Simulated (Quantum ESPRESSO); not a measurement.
# Angle-resolved view of monolayer BaBiClO2, part 2 of 3

Wanted: the bands by layer, the work function or ionisation potential, and valence spectra of monolayer BaBiClO2.

Quantum ESPRESSO 7.5; DFT, PBEsol, plane waves, norm-conserving PseudoDojo pseudopotentials, scalar-relativistic (the session's first sound run).

So far. Step 2 (The crystal that the slab is cut from): The run ends at a pressure of -3.40 GPa, with forces up to 0.38 eV/Å.

## 7. Bands by layer

The bands are solved at chosen points on the fixed potential, and their plane-wave coefficients give each state's share by layer.

Input file bands.in:

```
&control
  calculation = 'bands'
  prefix = 'pes'
  outdir = './tmp'
  pseudo_dir = './pp'
  verbosity = 'high'
  tefield = .true.
  dipfield = .true.
/
&system
  ibrav = 0
  nat = 5
  ntyp = 4
  ecutwfc = 84.0
  ecutrho = 336.0
  occupations = 'smearing'
  nbnd = 30
  smearing = 'fd'
  degauss = 0.00147
  edir = 3
  emaxpos = 0.98
  eopreg = 0.04
  eamp = 0.0
/
&electrons
  conv_thr = 5e-09
  mixing_beta = 0.3
  electron_maxstep = 120
  mixing_mode = 'local-TF'
  diago_full_acc = .true.
/
ATOMIC_SPECIES
Cl 35.4500 Cl.upf
Ba 137.3270 Ba.upf
O 15.9990 O.upf
Bi 208.9804 Bi.upf
CELL_PARAMETERS angstrom
 4.096523760 0.000000000 0.000000000
 0.000000000 4.096523760 0.000000000
 0.000000000 0.000000000 19.255402680
ATOMIC_POSITIONS crystal
Cl -0.000000010 -0.000000020 0.591042410
Ba 0.500000000 0.500000000 0.530421640
O 0.500000000 0.000000010 0.441551590
O 0.000000010 0.500000010 0.441551600
Bi 0.000000000 0.000000000 0.398331830
K_POINTS crystal
48
 0.50000000 0.50000000 0.00000000 1
 0.47500000 0.47500000 0.00000000 1
 0.45000000 0.45000000 0.00000000 1
 0.42500000 0.42500000 0.00000000 1
 0.40000000 0.40000000 0.00000000 1
 0.37500000 0.37500000 0.00000000 1
 ! [... 40 more points ...]
 0.50000000 0.42857143 0.00000000 1
 0.50000000 0.46428571 0.00000000 1
```

Command:

```console
OMP_NUM_THREADS=1 mpirun -n 8 pw.x -nk 8 -in bands.in > bands.out
```

Elapsed: 1.8 min, on 8 MPI ranks of Arm Neoverse V1, shared host; 14 min of CPU time.

A(k,E), total over k along the path and E. Zero: valence-band maximum.

Values in eV⁻¹, 12 rows by 16 columns, each cell a mean:
```
0.8 1.6 1.5 0.8 1.1 1.5 1.8 1.8 1.7 0.5 0.1 0.1 0.1 1.3 1.4 0.8
1.2 1.0 1.1 0.8 0.2 0.1 0.2 0.1 0.3 1.0 1.7 1.8 1.8 1.2 0.9 1.2
0.0 0.0 0.1 0.7 0.6 0.0 0.0 0.0 0.2 0.9 0.1 0.1 0.0 0.0 0.0 0.0
0.0 0.0 0.0 0.0 0.5 0.9 1.0 0.9 0.7 0.1 0.0 0.0 0.0 0.0 0.0 0.0
0.7 0.3 0.1 0.1 0.1 0.1 0.1 0.1 0.1 0.1 0.1 0.1 0.1 0.1 0.2 0.7
1.4 2.0 2.0 2.0 2.0 2.8 2.7 2.9 2.8 2.6 2.1 2.0 2.0 2.1 1.8 1.4
4.2 4.0 4.1 4.4 4.3 3.4 2.7 3.1 3.7 3.6 3.2 3.0 2.9 3.9 4.3 4.2
2.7 2.4 1.8 1.1 0.2 0.7 0.9 0.9 0.3 0.5 1.8 2.5 2.7 2.0 1.8 2.6
0.1 0.3 0.9 1.2 1.7 1.7 1.8 1.7 1.8 1.8 1.5 0.9 1.0 0.9 0.2 0.1
0.0 0.0 0.0 0.1 0.1 0.3 0.4 0.3 0.1 0.1 0.1 0.0 0.0 0.0 0.0 0.0
0.0 0.0 0.0 0.0 0.0 0.0 0.0 0.0 0.0 0.0 0.0 0.0 0.0 0.0 0.0 0.0
0.0 0.0 0.0 0.0 0.0 0.0 0.0 0.0 0.0 0.0 0.0 0.0 0.0 0.0 0.0 0.0
```
Columns: k along the path (Å⁻¹) from 0 to 2.62; rows upwards: E (eV) from -7.15 to 5.02.

A(k,E), top over k along the path and E. Zero: valence-band maximum.

Ten even steps from '_' (0.00 eV⁻¹) to '@' (2.81 eV⁻¹), each cell a mean:
```
____________________..::......______________________________
____________________________________________________________
____________________________________________________________
____________________________________________________________
____________________________________________________________
____________________________________________________________
____________________________________________________________
____________________________________________________________
____________________________________________________________
__________________....______..______________________________
____..____________....::::::::..........______________..____
**++----====--====**%%##**##%%**========++++++++****==--++**
++**##%%%%@@%%%%**==::..__..::==####++++++==========**##**++
--::..________________::..::..______..::....::--::::....::--
__________________________________________..________________
____________________________________________________________
____________________________________________________________
____________________________________________________________
____________________________________________________________
____________________________________________________________
____________________________________________________________
____________________________________________________________
```
Columns: k along the path (Å⁻¹) from 0 to 2.62; rows upwards: E (eV) from -7.15 to 5.02.

A(k,E), middle over k along the path and E. Zero: valence-band maximum.

Values in eV⁻¹, 12 rows by 16 columns, each cell a mean:
```
0.030 0.037 0.031 0.023 0.029 0.064 0.071 0.078 0.056 0.011 0.004 0.004 0.005 0.036 0.045 0.031
0.043 0.037 0.045 0.023 0.004 0.002 0.002 0.002 0.008 0.035 0.051 0.052 0.054 0.041 0.033 0.045
0.001 0.001 0.002 0.021 0.014 0.001 0.001 0.001 0.005 0.021 0.004 0.002 0.002 0.001 0.001 0.001
0.001 0.001 0.001 0.001 0.011 0.019 0.021 0.018 0.015 0.001 0.001 0.001 0.001 0.001 0.001 0.001
0.021 0.006 0.003 0.003 0.004 0.003 0.003 0.003 0.004 0.005 0.005 0.004 0.003 0.002 0.006 0.021
0.031 0.047 0.068 0.069 0.059 0.063 0.058 0.062 0.072 0.078 0.083 0.084 0.075 0.069 0.056 0.032
0.189 0.147 0.142 0.159 0.192 0.172 0.140 0.158 0.181 0.137 0.069 0.048 0.064 0.114 0.180 0.188
0.178 0.107 0.060 0.028 0.011 0.054 0.081 0.073 0.020 0.016 0.080 0.122 0.115 0.087 0.097 0.168
0.003 0.012 0.038 0.043 0.045 0.033 0.026 0.029 0.046 0.057 0.051 0.022 0.029 0.036 0.010 0.003
0.001 0.001 0.001 0.002 0.004 0.006 0.005 0.005 0.003 0.002 0.002 0.001 0.001 0.001 0.001 0.001
0.000 0.000 0.000 0.000 0.001 0.001 0.001 0.001 0.001 0.000 0.000 0.000 0.000 0.000 0.000 0.000
0.000 0.000 0.000 0.000 0.000 0.000 0.000 0.000 0.000 0.000 0.000 0.000 0.000 0.000 0.000 0.000
```
Columns: k along the path (Å⁻¹) from 0 to 2.62; rows upwards: E (eV) from -7.15 to 5.02.

A(k,E), bottom over k along the path and E. Zero: valence-band maximum.

Values in eV⁻¹, 12 rows by 16 columns, each cell a mean:
```
0.7 1.2 1.2 0.6 0.6 0.5 0.5 0.5 0.8 0.2 0.0 0.0 0.1 0.8 1.0 0.7
1.0 0.8 0.8 0.6 0.1 0.1 0.1 0.1 0.2 0.8 1.1 1.2 1.2 0.9 0.8 1.0
0.0 0.0 0.0 0.4 0.4 0.0 0.0 0.0 0.1 0.5 0.1 0.0 0.0 0.0 0.0 0.0
0.0 0.0 0.0 0.0 0.3 0.6 0.7 0.6 0.5 0.0 0.0 0.0 0.0 0.0 0.0 0.0
0.2 0.1 0.0 0.0 0.0 0.0 0.1 0.1 0.0 0.0 0.0 0.0 0.0 0.0 0.1 0.2
0.5 0.7 0.8 0.8 0.7 0.9 0.8 0.9 1.0 1.0 0.8 0.8 0.8 0.8 0.7 0.5
1.0 0.8 0.7 0.8 0.8 0.6 0.5 0.6 0.7 0.6 0.5 0.4 0.4 0.8 1.0 1.0
1.1 0.9 0.6 0.3 0.0 0.1 0.1 0.1 0.1 0.1 0.5 0.9 0.9 0.6 0.7 1.0
0.0 0.1 0.4 0.6 0.8 0.8 0.9 0.8 0.9 0.8 0.7 0.4 0.5 0.4 0.1 0.0
0.0 0.0 0.0 0.0 0.1 0.1 0.2 0.1 0.1 0.0 0.0 0.0 0.0 0.0 0.0 0.0
0.0 0.0 0.0 0.0 0.0 0.0 0.0 0.0 0.0 0.0 0.0 0.0 0.0 0.0 0.0 0.0
0.0 0.0 0.0 0.0 0.0 0.0 0.0 0.0 0.0 0.0 0.0 0.0 0.0 0.0 0.0 0.0
```
Columns: k along the path (Å⁻¹) from 0 to 2.62; rows upwards: E (eV) from -7.15 to 5.02.

Peaks of A(k,E) at the labelled points: for each region the eleven nearest the zero at most, each over 6 % of that point's highest, and the highest may be left out; weight and spread sum the levels within three half widths or 0.3 eV, so near peaks share levels. Peaks of the spectral function, the first 40 of 86 rows:

```tsv
point	weight on	E (eV)	A (1/eV)	weight near the peak	rms spread of levels (eV)
M	total	-2.31	8.499	4	0.101
M	total	-2.21	14.34	4	0.101
M	total	-2.05	7.794	4	0.101
M	total	-1.61	13.02	2	0
M	total	-1.17	6.851	2	0.125
M	total	-0.93	6.537	2	0.125
M	total	0.01	6.206	1	0
M	total	4.03	12.69	2	0
M	top	-2.31	1.903	0.752	0.069
M	top	-2.21	3.458	0.752	0.069
M	top	-1.61	7.596	1.186	0
M	top	-1.17	2.768	0.418	0.002
M	middle	-2.33	0.645	0.255	0.097
M	middle	-2.21	0.924	0.255	0.097
M	middle	-2.05	0.385	0.255	0.097
M	middle	-1.61	0.679	0.105	0
M	middle	-1.17	0.086	0.027	0.123
M	middle	-0.93	0.106	0.027	0.123
M	middle	0.01	0.189	0.03	0
M	middle	4.03	0.46	0.073	0
M	bottom	-2.31	3.271	1.555	0.103
M	bottom	-2.21	5.371	1.555	0.103
M	bottom	-2.05	3.147	1.555	0.103
M	bottom	-1.61	1.729	0.254	0
M	bottom	-1.17	1.789	0.65	0.122
M	bottom	-0.93	2.512	0.65	0.122
M	bottom	0.01	2.251	0.363	0
M	bottom	4.03	10.59	1.669	0
Γ	total	-4.07	12.35	2	0
Γ	total	-2.29	6.452	1	0
Γ	total	-1.43	17.01	3	0.019
Γ	total	-0.57	17.64	3	0.013
Γ	total	1.21	6.263	1	0
Γ	total	4.15	6.266	1	0
Γ	total	4.83	6.492	1	0
Γ	top	-2.29	2.515	0.39	0
Γ	top	-1.45	8.644	1.397	0.003
Γ	top	-0.59	3.201	0.541	0.013
Γ	top	4.83	2.22	0.343	0
Γ	middle	-4.07	0.162	0.026	0
```

States with weight above 0.08 nearest the zero at M of the zone, within the window kept, -4.1 to 5.1 eV (levels that the program groups as degenerate share a row):

```tsv
E (eV)	weight, total	weight, top	weight, middle	weight, bottom
-2.33	1.00	0.22	0.08	0.39
-2.21	2.00	0.50	0.13	0.75
-2.04	1.00	0.04	0.05	0.42
-1.61	2.00	1.19	0.10	0.25
-1.17	1.00	0.42	0.01	0.26
-0.92	1.00	0.00	0.02	0.39
0.00	1.00	0.00	0.03	0.36
4.03	2.00	0.03	0.07	1.67
```

States with weight above 0.08 nearest the zero at Γ of the zone, within the window kept, -4.1 to 5.1 eV (levels that the program groups as degenerate share a row):

```tsv
E (eV)	weight, total	weight, top	weight, middle	weight, bottom
-4.08	2.00	0.01	0.03	0.94
-2.29	1.00	0.39	0.10	0.14
-1.44	2.00	1.39	0.05	0.10
-1.40	1.00	0.01	0.10	0.46
-0.60	1.00	0.24	0.04	0.36
-0.57	2.00	0.30	0.02	0.56
1.20	1.00	0.01	0.02	0.70
4.16	1.00	0.00	0.01	0.41
4.83	1.00	0.34	0.08	0.04
```

States with weight above 0.08 nearest the zero at X of the zone, within the window kept, -4.1 to 5.1 eV (levels that the program groups as degenerate share a row):

```tsv
E (eV)	weight, total	weight, top	weight, middle	weight, bottom
-2.85	1.00	0.16	0.07	0.38
-2.52	1.00	0.06	0.05	0.45
-2.14	1.00	0.55	0.01	0.16
-1.68	1.00	0.81	0.01	0.01
-1.26	1.00	0.57	0.02	0.06
-1.22	1.00	0.02	0.01	0.33
-0.85	1.00	0.12	0.04	0.34
-0.23	1.00	0.01	0.05	0.54
3.48	1.00	0.02	0.04	0.80
3.65	1.00	0.01	0.02	0.55
```

## 8. With spin–orbit coupling: self-consistent run

This step: DFT, PBEsol, plane waves, norm-conserving PseudoDojo pseudopotentials, with spin-orbit coupling (Quantum ESPRESSO 7.5).

Spin–orbit coupling splits and shifts levels of heavy atoms, so the bands are solved again with spinors.

Input file scf.in:

```
&control
  calculation = 'scf'
  prefix = 'pes'
  outdir = './tmp'
  pseudo_dir = './pp'
  tprnfor = .true.
  tefield = .true.
  dipfield = .true.
/
&system
  ibrav = 0
  nat = 5
  ntyp = 4
  ecutwfc = 84.0
  ecutrho = 336.0
  occupations = 'smearing'
  nbnd = 60
  smearing = 'fd'
  degauss = 0.00147
  noncolin = .true.
  lspinorb = .true.
  edir = 3
  emaxpos = 0.98
  eopreg = 0.04
  eamp = 0.0
/
&electrons
  conv_thr = 5e-09
  mixing_beta = 0.3
  electron_maxstep = 120
  mixing_mode = 'local-TF'
/
ATOMIC_SPECIES
Cl 35.4500 Cl.upf
Ba 137.3270 Ba.upf
O 15.9990 O.upf
Bi 208.9804 Bi.upf
CELL_PARAMETERS angstrom
 4.096523760 0.000000000 0.000000000
 0.000000000 4.096523760 0.000000000
 0.000000000 0.000000000 19.255402680
ATOMIC_POSITIONS crystal
Cl -0.000000010 -0.000000020 0.591042410
Ba 0.500000000 0.500000000 0.530421640
O 0.500000000 0.000000010 0.441551590
O 0.000000010 0.500000010 0.441551600
Bi 0.000000000 0.000000000 0.398331830
K_POINTS automatic
6 6 1 0 0 0
```

Command:

```console
OMP_NUM_THREADS=1 mpirun -n 8 pw.x -nk 4 -in scf.in > scf.out
```

Wall time 7.6 min (8 MPI ranks); 61 min of CPU time.

This step gave:

```yaml
free_energy: -4336.9855 eV
fermi_energy: -0.6413 eV
gap_on_the_k_mesh: 1.198 eV
```

## 9. With spin–orbit coupling: planar potential

Input file pp.in:

```
&inputpp
  prefix = 'pes'
  outdir = './tmp'
  filplot = 'v.dat'
  plot_num = 11
/
```

Input file average.in:

```
1
v.dat
1.0
400
3
3.779
```

Command:

```console
OMP_NUM_THREADS=1 pp.x -in pp.in > pp.out
OMP_NUM_THREADS=1 average.x < average.in > average.out
```

It took 2.3 s on 1 MPI rank.

Numbers from this step:

* ionisation potential, upper face: 6.502 eV
* upper vacuum level less the lowest empty level (Kohn–Sham affinity): 5.368 eV
* ionisation potential, lower face: 4.188 eV

From the valence-band maximum. Table of planar mean, electrostatic potential by z:

```tsv
z (Å)	planar mean, electrostatic potential (eV)
0	5.35
1	4.19
2	4.19
3	4.19
4	4.19
5	4.16
6	3.79
7	-1.38
8	-7.15
9	0.582
10	-9.65
11	-6.09
12	2.63
13	6.35
14	6.50
15	6.50
16	6.50
17	6.50
18	6.50
19	6.11
```

## 10. With spin–orbit coupling

The bands are solved at chosen points on the fixed potential.

Changes to bands.in since step 7:

```diff
@@ -16,5 +16,7 @@
   occupations = 'smearing'
-  nbnd = 30
+  nbnd = 60
   smearing = 'fd'
   degauss = 0.00147
+  noncolin = .true.
+  lspinorb = .true.
   edir = 3
@@ -47,3 +49,3 @@
 K_POINTS crystal
-48
+61
  0.50000000 0.50000000 0.00000000 1
@@ -54,4 +56,4 @@
  0.37500000 0.37500000 0.00000000 1
- ! [... 40 more points ...]
- 0.50000000 0.42857143 0.00000000 1
- 0.50000000 0.46428571 0.00000000 1
+ ! [... 53 more points ...]
+ 0.50000000 0.47500000 0.00000000 1
+ 0.50000000 0.50000000 0.00000000 1
```

Command:

```console
OMP_NUM_THREADS=1 mpirun -n 8 pw.x -nk 8 -in bands.in > bands.out
```

The job ended after 12 min (8 MPI ranks; 1.6 h of CPU time).

Numbers from this step:

```
gap on the path              : 1.135 eV
least direct gap on the path : 1.503 eV
valence top on path          : -1.00e-4 eV
```

Electronic bands along the path, in eV, zero at the valence-band maximum; v1 is the highest filled band, c1 the lowest empty one:

```tsv
point	v4	v3	v2	v1	c1	c2
M	-0.91	-0.91	0.00	0.00	3.48	3.48
halfway	-0.43	-0.42	-0.35	-0.33	2.14	3.27
Γ	-0.56	-0.56	-0.52	-0.52	1.20	1.20
halfway	-0.84	-0.82	-0.23	-0.18	1.73	2.41
X	-0.83	-0.83	-0.21	-0.21	3.24	3.24
halfway	-0.69	-0.56	-0.40	-0.39	3.17	3.65
M	-0.91	-0.91	0.00	0.00	3.48	3.48
```

The path shows an indirect gap of 1.13 eV (valence top at M, conduction bottom between M and Γ). The least direct gap is 1.50 eV.

## 11. Constant-energy maps: self-consistent run

This step: DFT, PBEsol, plane waves, norm-conserving PseudoDojo pseudopotentials, scalar-relativistic (Quantum ESPRESSO 7.5).

Analysers record intensity over the zone at fixed energy, so the same weights are taken on a square grid of wave vectors.

Changes to scf.in since step 8:

```diff
@@ -16,7 +16,5 @@
   occupations = 'smearing'
-  nbnd = 60
+  nbnd = 30
   smearing = 'fd'
   degauss = 0.00147
-  noncolin = .true.
-  lspinorb = .true.
   edir = 3
```

Command:

```console
OMP_NUM_THREADS=1 mpirun -n 8 pw.x -nk 4 -in scf.in > scf.out
```

The job ended after 1.9 min (8 MPI ranks).

This step gave:

* free energy: -4341.0919 eV
* Fermi energy: -0.6825 eV
* gap on the k-mesh: 1.202 eV

## 12. Constant-energy maps

Changes to bands.in since step 10:

```diff
@@ -16,7 +16,5 @@
   occupations = 'smearing'
-  nbnd = 60
+  nbnd = 30
   smearing = 'fd'
   degauss = 0.00147
-  noncolin = .true.
-  lspinorb = .true.
   edir = 3
@@ -49,11 +47,11 @@
 K_POINTS crystal
-61
- 0.50000000 0.50000000 0.00000000 1
- 0.47500000 0.47500000 0.00000000 1
- 0.45000000 0.45000000 0.00000000 1
- 0.42500000 0.42500000 0.00000000 1
- 0.40000000 0.40000000 0.00000000 1
- 0.37500000 0.37500000 0.00000000 1
- ! [... 53 more points ...]
- 0.50000000 0.47500000 0.00000000 1
- 0.50000000 0.50000000 0.00000000 1
+91
+ 0.37996510 0.37996510 0.00000000 1
+ 0.43163470 0.37996510 0.00000000 1
+ 0.48330430 0.37996510 0.00000000 1
+ -0.46502620 0.37996510 0.00000000 1
+ -0.41335660 0.37996510 0.00000000 1
+ -0.36168700 0.37996510 0.00000000 1
+ ! [... 83 more points ...]
+ 0.00000000 -0.05166960 0.00000000 1
+ 0.00000000 0.00000000 0.00000000 1
```

Command:

```console
OMP_NUM_THREADS=1 mpirun -n 8 pw.x -nk 8 -in bands.in > bands.out
```

Wall time 3.5 min (8 MPI ranks).

A(k, E = -0.30 eV), top over kx and ky. Zero: valence-band maximum; centre [0, 0, 0]; axes [1, 0, 0], [0, 1, 0].

Ten even steps from '0' (0.036 eV⁻¹) to '9' (0.600 eV⁻¹):
```
0000001201211121021000000
0000000100100010010000000
0000000000000000000000000
0000000000000000000000000
0000001100110110011000000
0000001211211121121000000
1000112323322233232110001
2100123346543456433210012
0000012478776778742100000
1000013689999999863100001
2100123579755579753210012
1000112479533359742110001
1000012369532359632100001
1000112479533359742110001
2100123579755579753210012
1000013689999999863100001
0000012478776778742100000
2100123346543456433210012
1000112323322233232110001
0000001211211121121000000
0000001100110110011000000
0000000000000000000000000
0000000000000000000000000
0000000100100010010000000
0000001201211121021000000
```
Columns: kx (Å⁻¹) from -0.951 to 0.951; rows upwards: ky (Å⁻¹) from -0.951 to 0.951.

(Continued in part 3 of 3.)

[Logs are printed without paths, hosts, clocks, repeated set-up lines and the standing remarks that a program may print on its own settings, such as how far it seeks lower states.]

[Hosts, paths, dates, database ids (printed as entryN), source tags and the programs' standing remarks are cut or masked in the printed files.]

[Maps of the electrostatic potential energy from the unnamed code leave out the sawtooth potential of an applied field or a dipole correction, so their vacuum need not be flat; work functions include it.]
